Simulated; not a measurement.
```
Electron–phonon scattering in HfN (Fm-3m)
1.0
     0.00000    2.27370    2.27370
     2.27370    0.00000    2.27370
     2.27370    2.27370    0.00000
Hf N
1 1
Direct
  0.00000 0.00000 0.00000
  0.50000 0.50000 0.50000
# method: DFT PBE, scalar-relativistic, plane waves, PAW; PAW set soft_1
# program: unnamed code
# settings of one run: cutoff 420 eV, 20×20×20 k-mesh, Methfessel-Paxton occupations, smearing width 0.2 eV, 28×28×28 scattering mesh, 4×4×4 q-mesh, PAW set soft 1
# cost: 6 runs, 2 min in all on 1 × NVIDIA GB200 with 16 threads of Arm Neoverse V2, shared host (the runs of this entry)
# notes: This run has no spin polarisation although its electron count is odd. No spin–orbit coupling, which matters for Hf. In the run quoted no mode is imaginary at the wavevectors of the 4×4×4 mesh; wavevectors off that mesh are interpolated. Only scattering by harmonic phonons counts; impurities, grain boundaries and thermal expansion are left out.
# run: PBE, q 4×4×4, k 20×20×20, scattering 28×28×28
# coupling constant λ: 0.774
# log mean phonon energy ħω_log: 23.9 meV
# states at the Fermi level: 0.317 states/eV/spin/cell
# resistivity at 300 K: 13.3 μΩ cm
# Drude plasma energy: 8.91 eV
# resistivity times mean free path: 6.87 × 10⁻¹⁶ Ω m²
# Hall coefficient at 300 K: -13 × 10⁻¹¹ m³/C
# change between its two finest scattering meshes: λ 0 %, resistivity at 300 K 4 %
# time of that run: 54 s
```

```
λ, α²F and ρ(T) of Cu (Fm-3m)
1.0
     0.00000    1.81458    1.81458
     1.81458    0.00000    1.81458
     1.81458    1.81458    0.00000
Cu
1
Direct
  0.00000 0.00000 0.00000
# method: DFT PBE, scalar-relativistic, plane waves, PAW; PAW set soft_1
# program: unnamed code
# settings of one run: cutoff 420 eV, 27×27×27 k-mesh, Methfessel-Paxton occupations, smearing width 0.2 eV, 48×48×48 scattering mesh, 9×9×9 q-mesh, PAW set soft 1
# cost: 7 runs, 7.5 min in all on 1 × NVIDIA GB200 with 16 threads of Arm Neoverse V2, shared host (the runs of this entry)
# notes: In the run quoted no mode is imaginary at the wavevectors of the 9×9×9 mesh; wavevectors off that mesh are interpolated. Only scattering by harmonic phonons counts; impurities, grain boundaries and thermal expansion are left out.
# run: PBE, q 9×9×9, k 27×27×27, scattering 48×48×48
# coupling constant λ: 0.126
# log mean phonon energy ħω_log: 18.0 meV
# states at the Fermi level: 0.153 states/eV/spin/cell
# resistivity at 300 K: 1.81 μΩ cm
# Drude plasma energy: 8.89 eV
# resistivity times mean free path: 6.75 × 10⁻¹⁶ Ω m²
# Hall coefficient at 300 K: -4.4 × 10⁻¹¹ m³/C
# change between its two finest scattering meshes: λ 0 %
# time of that run: 5.2 min
```

[Logs are printed without paths, hosts, clocks, repeated set-up lines and the standing remarks that a program may print on its own settings, such as how far it seeks lower states.]

[Hosts, paths, dates, database ids (printed as entryN), source tags and the programs' standing remarks are cut or masked in the printed files.]
